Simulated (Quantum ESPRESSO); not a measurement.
**BaO (Fm-3m): phonons by level of theory**

How much do the vibrations of BaO (Fm-3m) move from one level of theory to another?

Main program and level: Quantum ESPRESSO 7.5; DFT LDA, scalar-relativistic, plane waves, PseudoDojo norm-conserving pseudopotentials.

Report form: the programs' logs are mostly left out.

The database entry behind the starting cell differs from later determinations by our own check (0.1 to 0.3 % short, probably kX units), so it need not match the best structure at ambient conditions.

### Step 1. Set-up

Symmetry: Fm-3m, No. 225, cubic system. The conventional cell has a = 5.523 Å, b = 5.523 Å, c = 5.523 Å, α = 90.00°, β = 90.00°, γ = 90.00°. Nearest to Ba lie 6 O at 2.76 Å. Nearest to O lie 6 Ba at 2.76 Å. Farther neighbours and most contacts between anions are not listed.

Coordinates:

```cif
data_structure
_symmetry_space_group_name_H-M 'Fm-3m'
_symmetry_Int_Tables_number 225
_cell_length_a 5.5230
_cell_length_b 5.5230
_cell_length_c 5.5230
_cell_angle_alpha 90.000
_cell_angle_beta 90.000
_cell_angle_gamma 90.000
_cell_volume 168.47
loop_
_atom_site_label
_atom_site_type_symbol
_atom_site_symmetry_multiplicity
_atom_site_Wyckoff_symbol
_atom_site_fract_x
_atom_site_fract_y
_atom_site_fract_z
_atom_site_occupancy
Ba1 Ba 4 a 0.00000 0.00000 0.00000 1
O1 O 4 b 0.50000 0.00000 0.00000 1
```

### Step 2. A probe with smearing

A cheap run with smearing and empty bands tells whether the crystal has a gap, which decides between fixed occupations and smearing later on.

Contents of probe.in:

```
 &control
    calculation='scf',
    prefix='x',
    outdir='./tmp',
    pseudo_dir='./pseudo',
    tprnfor=.true.,
    tstress=.true.,
    verbosity='high',
 /
 &system
    ibrav=0,
    nat=2,
    ntyp=2,
    ecutwfc=84.0,
    occupations='smearing',
    smearing='gaussian',
    degauss=0.01,
 /
 &electrons
    conv_thr=1.0d-07,
    mixing_beta=0.7,
    electron_maxstep=100,
 /
ATOMIC_SPECIES
 Ba    137.3270  Ba.upf
 O      15.9990  O.upf
CELL_PARAMETERS angstrom
     0.000000000    2.761500000    2.761500000
     2.761500000    0.000000000    2.761500000
     2.761500000    2.761500000    0.000000000
ATOMIC_POSITIONS crystal
 Ba     0.000000000   0.000000000   0.000000000
 O      0.500000000   0.500000000   0.500000000
K_POINTS automatic
 6 6 6 0 0 0
```

Command:

```console
> OMP_NUM_THREADS=1 mpirun -n 4 pw.x -nk 4 -in probe.in > probe.out
```

The job ended after 4.2 s (4 MPI ranks of Intel Xeon at 2.70GHz, shared host).

Read from the output:

```
volume per atom   : 21.06 Å³
pressure          : -3.054 GPa
gap on the k-mesh : 1.846 eV
```

A gap of 1.8 eV opens on this mesh, so the crystal is taken as an insulator; the start stands at -3.1 GPa.

### Step 3. Relaxation

The relaxation runs at a cutoff a fifth above that of the response, since stress converges more slowly with the basis than frequencies do. Forces and stress are brought to rest with tight thresholds.

Contents of relax.in:

```
 &control
    calculation='vc-relax',
    prefix='x',
    outdir='./tmp',
    pseudo_dir='./pseudo',
    tprnfor=.true.,
    tstress=.true.,
    forc_conv_thr=2.0d-05,
    etot_conv_thr=1.0d-07,
    nstep=40,
 /
 &system
    ibrav=0,
    nat=2,
    ntyp=2,
    ecutwfc=101,
    occupations='fixed',
    nbnd=10,
 /
 &electrons
    conv_thr=1.0d-11,
    mixing_beta=0.7,
    electron_maxstep=100,
 /
 &ions
 /
 &cell
    press_conv_thr=0.2,
 /
ATOMIC_SPECIES
 Ba    137.3270  Ba.upf
 O      15.9990  O.upf
CELL_PARAMETERS angstrom
     0.000000000    2.761500000    2.761500000
     2.761500000    0.000000000    2.761500000
     2.761500000    2.761500000    0.000000000
ATOMIC_POSITIONS crystal
 Ba     0.000000000   0.000000000   0.000000000
 O      0.500000000   0.500000000   0.500000000
K_POINTS automatic
 8 8 8 0 0 0
```

Command:

```console
> OMP_NUM_THREADS=1 mpirun -n 4 pw.x -nk 4 -in relax.in > relax.out
```

Wall time 63 s (4 MPI ranks); 4.2 min of CPU time.

Step by step:

| step | energy less that of the first step (eV) | largest force (eV/Å) | pressure (GPa) | volume (Å³) |
| --- | --- | --- | --- | --- |
| 1 | 0.0000 | 0.0000 | -3.02 | 42.12 |
| 2 | -0.0099 | 0.0000 | -1.88 | 41.47 |
| 3 | -0.0156 | 0.0000 | 0.00 | 40.52 |
| 4 | -0.0156 | 0.0000 | 0.00 | 40.52 |
| 5 | -0.0156 | 0.0000 | 0.00 | 40.52 |

```
conventional cell, symmetrised  before  after  change
                         a (Å)   5.523  5.452  -1.3 %
                         b (Å)   5.523  5.452  -1.3 %
                         c (Å)   5.523  5.452  -1.3 %
              volume (Å³/atom)   21.06  20.26  -3.8 %
```

The relaxed structure:

```
Ba O
1.0
     0.00000    2.72606    2.72606
     2.72606    0.00000    2.72606
     2.72606    2.72606    0.00000
Ba O
1 1
Direct
  0.00000 0.00000 0.00000
  0.50000 0.50000 0.50000
```

The last row of the table of steps is pw.x's closing run on a basis chosen anew for the final cell, so its energy can jump.

Numbers from this step:

```yaml
volume_per_atom: 20.26 Å³
pressure: -0.002 GPa
gap_on_the_k_mesh: 1.698 eV
```

The volume changes by -3.8 % from the cell with which this run began.

### Step 4. Self-consistent run for the response

The response is built on this ground state, so it is converged far tighter than an energy would need. With a gap, occupations are fixed, which also allows the response to an electric field.

Contents of scf.in:

```
 &control
    calculation='scf',
    prefix='x',
    outdir='./tmp',
    pseudo_dir='./pseudo',
    tprnfor=.true.,
    tstress=.true.,
 /
 &system
    ibrav=0,
    nat=2,
    ntyp=2,
    ecutwfc=84.0,
    occupations='fixed',
    nbnd=10,
 /
 &electrons
    conv_thr=1.0d-12,
    mixing_beta=0.7,
    electron_maxstep=100,
 /
ATOMIC_SPECIES
 Ba    137.3270  Ba.upf
 O      15.9990  O.upf
CELL_PARAMETERS angstrom
     0.000000000    2.726062677    2.726062677
     2.726062677    0.000000000    2.726062677
     2.726062677    2.726062677    0.000000000
ATOMIC_POSITIONS crystal
 Ba     0.000000000   0.000000000   0.000000000
 O      0.500000000   0.500000000   0.500000000
K_POINTS automatic
 8 8 8 0 0 0
```

Command:

```console
> OMP_NUM_THREADS=1 mpirun -n 4 pw.x -nk 4 -in scf.in > scf.out
```

Wall time 14 s (4 MPI ranks); 54 s of CPU time.

Numbers from this step:

- pressure: -0.019 GPa

The cell stands at -0.019 GPa, close enough for phonons.

### Step 5. Linear response at Γ

At q = 0 one unit cell holds all displacements; symmetry groups them into irreducible representations that are solved one by one. The response to a field gives ε∞ and the Born charges, which polar modes need.

Contents of ph.in:

```
phonons
 &inputph
    prefix='x',
    outdir='./tmp',
    fildyn='g.dyn',
    tr2_ph=1.0d-18,
    epsil=.true.,
 /
0.000000000000 0.000000000000 0.000000000000
```

Command:

```console
> OMP_NUM_THREADS=1 mpirun -n 4 ph.x -nk 4 -in ph.in > ph.out
```

Run time: 2.8 min. Hardware: 4 MPI ranks.

This step gave:

| Quantity | Value |
| --- | --- |
| miss of the charge sum rule | 7.70e-4 e |
| largest acoustic frequency at the zone centre before the sum rule | -1.16 cm⁻¹ |
| highest optical zone-centre mode (no LO-TO term) | 97.68 cm⁻¹ |
| lowest optical zone-centre mode | 97.68 cm⁻¹ |
| mean high-frequency dielectric constant | 4.332 |
| largest Born charge in size (third of the trace) | 2.797 e |

Born charge (rows field, columns displacement), before the sum rule (e), principal values of the symmetric part by kind of site:

| atom | atoms with these values | low | middle | high | mean |
| --- | --- | --- | --- | --- | --- |
| Ba1 | 1 | 2.80 | 2.80 | 2.80 | 2.80 |
| O2 | 1 | -2.80 | -2.80 | -2.80 | -2.80 |

In full for Ba1:

```
2.80 0.00 0.00
0.00 2.80 0.00
0.00 0.00 2.80
```

High-frequency dielectric tensor:

```
4.33 0.00 0.00
0.00 4.33 0.00
0.00 0.00 4.33
```

The acoustic modes at Γ come out as far as 1.2 cm⁻¹ from zero, where they should vanish, a small numerical error; the Born charges miss their sum rule by 7.7e-4 e, which is good.

### Step 6. Zone-centre analysis

A rigid shift of the crystal must cost nothing, but grids and finite bases break this; the acoustic sum rule is imposed before the matrix is diagonalised again. With Born charges the intensities follow, and the static dielectric tensor.

Contents of dynmat.in:

```
 &input
    fildyn='g.dyn',
    asr='simple',
    fileig='dynmat.eig',
    lperm=.true.,
 /
```

Command:

```console
> dynmat.x -in dynmat.in > dynmat.out
```

It took 0.8 s on 1 thread.

This step gave:

| Property | Result |
| --- | --- |
| highest optical zone-centre mode (no LO-TO term) | 97.75 cm⁻¹ |
| lowest optical zone-centre mode | 97.75 cm⁻¹ |
| mean static dielectric constant | 73.73 |

Unit eigenvectors of the mass-weighted matrix after the sum rule; no LO-TO term. Modes at Γ, with each element's share of the kinetic energy:

```
mode  frequency (cm⁻¹)  symmetry  Ba %  O %
   1               0.0  acoustic    90   10
   2               0.0  acoustic    90   10
   3               0.0  acoustic    90   10
   4              97.8       T1u    10   90
   5              97.8       T1u    10   90
   6              97.8       T1u    10   90
```

Displacements in mode 4 (97.8 cm⁻¹), the largest set to 1:
```
Ba1 -0.07 -0.12  0.00
O2   0.58  1.00  0.00
```

Degenerate modes summed, no LO-TO term. Infrared lines, with heights relative to the strongest:

```
position (cm⁻¹)  lines merged  label  IR intensity, relative
             98             3    T1u                     100
```

Static dielectric tensor (ions relaxed, fixed cell):

```
73.73  0.00  0.00
 0.00 73.73  0.00
 0.00  0.00 73.73
```

The rule moves no optical mode by more than 0.1 cm⁻¹.

### Step 7. Modes along a direction of q (1 0 0)

A longitudinal polar mode sets up a macroscopic field that stiffens it; the term hangs on the direction from which q goes to zero.

Contents of dynmat.in:

```
 &input
    fildyn='g.dyn',
    asr='simple',
    fileig='dynmat.eig',
    q(1)=1.0,
    q(2)=0.0,
    q(3)=0.0,
 /
```

Command:

```console
> dynmat.x -in dynmat.in > dynmat.out
```

Wall time 0.78 s (1 thread).

Read from the output:

```yaml
highest_mode_moved_by_the_lo_to_term: 403.2 cm⁻¹
```

Zone-centre frequencies as printed; negative means imaginary. Modes:

| mode | frequency (cm⁻¹) |
| --- | --- |
| 1 | 0 |
| 2 | 0 |
| 3 | 0 |
| 4 | 97.75 |
| 5 | 97.75 |
| 6 | 403.2 |

The field moves one mode, from 98 to 403 cm⁻¹; the others stay.

### Step 8. Relaxing the cell and atoms, PBE, PseudoDojo NC

Each level has its own equilibrium cell, and frequencies belong to that cell.

The potential files change with the level, under the same file names as before.

This step: DFT PBE, scalar-relativistic, plane waves, PseudoDojo norm-conserving pseudopotentials (Quantum ESPRESSO 7.5).

relax.in, as its differences from that of step 3:

```diff
@@ -33,5 +33,5 @@
 CELL_PARAMETERS angstrom
-     0.000000000    2.761500000    2.761500000
-     2.761500000    0.000000000    2.761500000
-     2.761500000    2.761500000    0.000000000
+     0.000000000    2.726062677    2.726062677
+     2.726062677    0.000000000    2.726062677
+     2.726062677    2.726062677    0.000000000
 ATOMIC_POSITIONS crystal
```

Command:

```console
> OMP_NUM_THREADS=1 mpirun -n 4 pw.x -nk 4 -in relax.in > relax.out
```

It took 63 s on 4 MPI ranks.

The steps of the relaxation:

| step | energy less that of the first step (eV) | largest force (eV/Å) | pressure (GPa) | volume (Å³) |
| --- | --- | --- | --- | --- |
| 1 | 0.0000 | 0.0000 | 6.15 | 40.52 |
| 2 | -0.0378 | 0.0000 | 3.35 | 41.80 |
| 3 | -0.0558 | 0.0000 | 0.72 | 43.24 |
| 4 | -0.0567 | 0.0000 | 0.05 | 43.66 |
| 5 | -0.0568 | 0.0000 | 0.00 | 43.69 |
| 6 | -0.0568 | 0.0000 | 0.00 | 43.69 |
| 7 | -0.0568 | 0.0000 | 0.00 | 43.69 |

```
conventional cell, symmetrised  before  after  change
                         a (Å)   5.452  5.591  +2.5 %
                         b (Å)   5.452  5.591  +2.5 %
                         c (Å)   5.452  5.591  +2.5 %
              volume (Å³/atom)   20.26  21.84  +7.8 %
```

The relaxed structure:

```xyz
2
Lattice="0.0000 2.7954 2.7954 2.7954 0.0000 2.7954 2.7954 2.7954 0.0000" Properties=species:S:1:pos:R:3 pbc="T T T"
Ba    0.0000    0.0000    0.0000
O     2.7954    2.7954    2.7954
```

Numbers from this step:

```yaml
volume_per_atom: 21.84 Å³
pressure: 0 GPa
gap_on_the_k_mesh: 2.100 eV
```

The volume changes by +7.8 % from the cell with which this run began.

### Step 9. Ground state, PBE, PseudoDojo NC

scf.in, as its differences from that of step 4:

```diff
@@ -25,5 +25,5 @@
 CELL_PARAMETERS angstrom
-     0.000000000    2.726062677    2.726062677
-     2.726062677    0.000000000    2.726062677
-     2.726062677    2.726062677    0.000000000
+     0.000000000    2.795431471    2.795431471
+     2.795431471    0.000000000    2.795431471
+     2.795431471    2.795431471    0.000000000
 ATOMIC_POSITIONS crystal
```

Command:

```console
> OMP_NUM_THREADS=1 mpirun -n 4 pw.x -nk 4 -in scf.in > scf.out
```

It took 22 s on 4 MPI ranks; 87 s of CPU time.

Numbers from this step:

```
pressure : -0.01400 GPa
```

### Step 10. Linear response at Γ, PBE, PseudoDojo NC

It starts from a fresh copy of the ground state of step 9.

ph.in is that of step 5.

Command:

```console
> OMP_NUM_THREADS=1 mpirun -n 4 ph.x -nk 4 -in ph.in > ph.out
```

Elapsed: 2.7 min, on 4 MPI ranks; 11 min of CPU time.

Read from the output:

```yaml
miss_of_the_charge_sum_rule: 6.10e-4 e
largest_acoustic_frequency_at_the_zone_centre_before_the_sum_rule: -3.81 cm⁻¹
highest_optical_zone_centre_mode_no_lo_to_term: 81.32 cm⁻¹
lowest_optical_zone_centre_mode: 81.32 cm⁻¹
mean_high_frequency_dielectric_constant: 4.216
largest_born_charge_in_size_third_of_the_trace: 2.731 e
```

Born charge (rows field, columns displacement), before the sum rule (e), principal values of the symmetric part by kind of site:

```
atom  atoms with these values    low  middle   high   mean
 Ba1                        1   2.73    2.73   2.73   2.73
  O2                        1  -2.73   -2.73  -2.73  -2.73
```

In full for Ba1:

```
2.73 0.00 0.00
0.00 2.73 0.00
0.00 0.00 2.73
```

The acoustic modes at Γ come out as far as 3.8 cm⁻¹ from zero, where they should vanish, a small numerical error; the Born charges miss their sum rule by 6.1e-4 e, which is good.

### Step 11. Modes with the sum rule, PBE, PseudoDojo NC

Contents of dynmat.in:

```
 &input
    fildyn='g.dyn',
    asr='simple',
    fileig='dynmat.eig',
    lperm=.true.,
 /
```

Command:

```console
> dynmat.x -in dynmat.in > dynmat.out
```

Run time: 0.69 s. Hardware: 1 thread.

Read from the output:

* highest optical zone-centre mode (no LO-TO term): 82.03 cm⁻¹
* lowest optical zone-centre mode: 82.03 cm⁻¹
* mean static dielectric constant: 91.31

Unit eigenvectors of the mass-weighted matrix after the sum rule; no LO-TO term. The modes at Γ (shares of kinetic energy by element, %):

| mode | frequency (cm⁻¹) | symmetry | Ba % | O % |
| --- | --- | --- | --- | --- |
| 1 | 0.0 | acoustic | 90 | 10 |
| 2 | 0.0 | acoustic | 90 | 10 |
| 3 | 0.0 | acoustic | 90 | 10 |
| 4 | 82.0 | T1u | 10 | 90 |
| 5 | 82.0 | T1u | 10 | 90 |
| 6 | 82.0 | T1u | 10 | 90 |

With PBE and PseudoDojo NC the highest optical mode lies at 82 cm⁻¹, -16.1 % from the first level, in a cell 7.8 % larger.

### Step 12. A frozen mode, PBE, PseudoDojo NC

The atoms are moved along one mode, by 0.015 Å at most in any Cartesian component, and the restoring forces give its frequency without the response code: a check of the response kernel of this functional.

Contents of frozen.in:

```
 &control
    calculation='scf',
    prefix='x',
    outdir='./tmp',
    pseudo_dir='./pseudo',
    tprnfor=.true.,
 /
 &system
    ibrav=0,
    nat=2,
    ntyp=2,
    ecutwfc=84.0,
    occupations='fixed',
    nbnd=10,
 /
 &electrons
    conv_thr=1.0d-11,
    mixing_beta=0.7,
    electron_maxstep=100,
 /
ATOMIC_SPECIES
 Ba    137.3270  Ba.upf
 O      15.9990  O.upf
CELL_PARAMETERS angstrom
     0.000000000    2.795431471    2.795431471
     2.795431471    0.000000000    2.795431471
     2.795431471    2.795431471    0.000000000
ATOMIC_POSITIONS crystal
 Ba     0.000312542  -0.000312542  -0.000312542
 O      0.497317051   0.502682949   0.502682949
K_POINTS automatic
 8 8 8 0 0 0
```

Command:

```console
> OMP_NUM_THREADS=1 mpirun -n 4 pw.x -nk 4 -in frozen.in > frozen.out
```

Run time: 23 s. Hardware: 4 MPI ranks; 89 s of CPU time.

This step gave:

```yaml
frequency_from_the_forces: 82 cm⁻¹
frequency_from_linear_response: 82 cm⁻¹
```

The forces give 82.0 cm⁻¹ against 82.0 cm⁻¹ from linear response after the sum rule and 81.3 cm⁻¹ before it.

### Step 13. Modes along a direction of q (0 0 1)

Contents of dynmat.in:

```
 &input
    fildyn='g.dyn',
    asr='simple',
    fileig='dynmat.eig',
    q(1)=0.0,
    q(2)=0.0,
    q(3)=1.0,
 /
```

Command:

```console
> dynmat.x -in dynmat.in > dynmat.out
```

Elapsed: 0.69 s, on 1 thread.

Read from the output:

- highest mode moved by the LO-TO term: 381.7 cm⁻¹

Zone-centre frequencies as printed; negative means imaginary. Modes:

| mode | frequency (cm⁻¹) |
| --- | --- |
| 1 | 0 |
| 2 | 0 |
| 3 | 0 |
| 4 | 82.03 |
| 5 | 82.03 |
| 6 | 381.7 |

The field moves one mode, from 82 to 382 cm⁻¹; the others stay.

### Step 14. Relaxing the cell and atoms, PBEsol, PseudoDojo NC

The potential files change with the level, under the same file names as before.

This step: DFT PBEsol, scalar-relativistic, plane waves, PseudoDojo norm-conserving pseudopotentials (Quantum ESPRESSO 7.5).

relax.in is that of step 8.

Command:

```console
> OMP_NUM_THREADS=1 mpirun -n 4 pw.x -nk 4 -in relax.in > relax.out
```

Elapsed: 50 s, on 4 MPI ranks.

Step by step:

| step | energy less that of the first step (eV) | largest force (eV/Å) | pressure (GPa) | volume (Å³) |
| --- | --- | --- | --- | --- |
| 1 | 0.0000 | 0.0000 | 2.55 | 40.52 |
| 2 | -0.0065 | 0.0000 | 1.43 | 41.05 |
| 3 | -0.0097 | 0.0000 | 0.28 | 41.63 |
| 4 | -0.0098 | 0.0000 | 0.01 | 41.78 |
| 5 | -0.0098 | 0.0000 | 0.00 | 41.78 |
| 6 | -0.0098 | 0.0000 | 0.00 | 41.78 |

```
conventional cell, symmetrised  before  after  change
                         a (Å)   5.452  5.508  +1.0 %
                         b (Å)   5.452  5.508  +1.0 %
                         c (Å)   5.452  5.508  +1.0 %
              volume (Å³/atom)   20.26  20.89  +3.1 %
```

The relaxed structure:

```
Ba O
1.0
     0.00000    2.75417    2.75417
     2.75417    0.00000    2.75417
     2.75417    2.75417    0.00000
Ba O
1 1
Direct
  0.00000 0.00000 0.00000
  0.50000 0.50000 0.50000
```

Numbers from this step:

- volume per atom: 20.89 Å³
- pressure: 0 GPa
- gap on the k-mesh: 1.848 eV

The volume changes by +3.1 % from the cell with which this run began.

(Part 1 of 2 ends here.)

[Host names and launcher messages were left out of these logs when they were recorded.]

[Logs are printed without paths, hosts, clocks, repeated set-up lines and the standing remarks that a program may print on its own settings, such as how far it seeks lower states.]

[Hosts, paths, dates, database ids (printed as entryN), source tags and the programs' standing remarks are cut or masked in the printed files.]
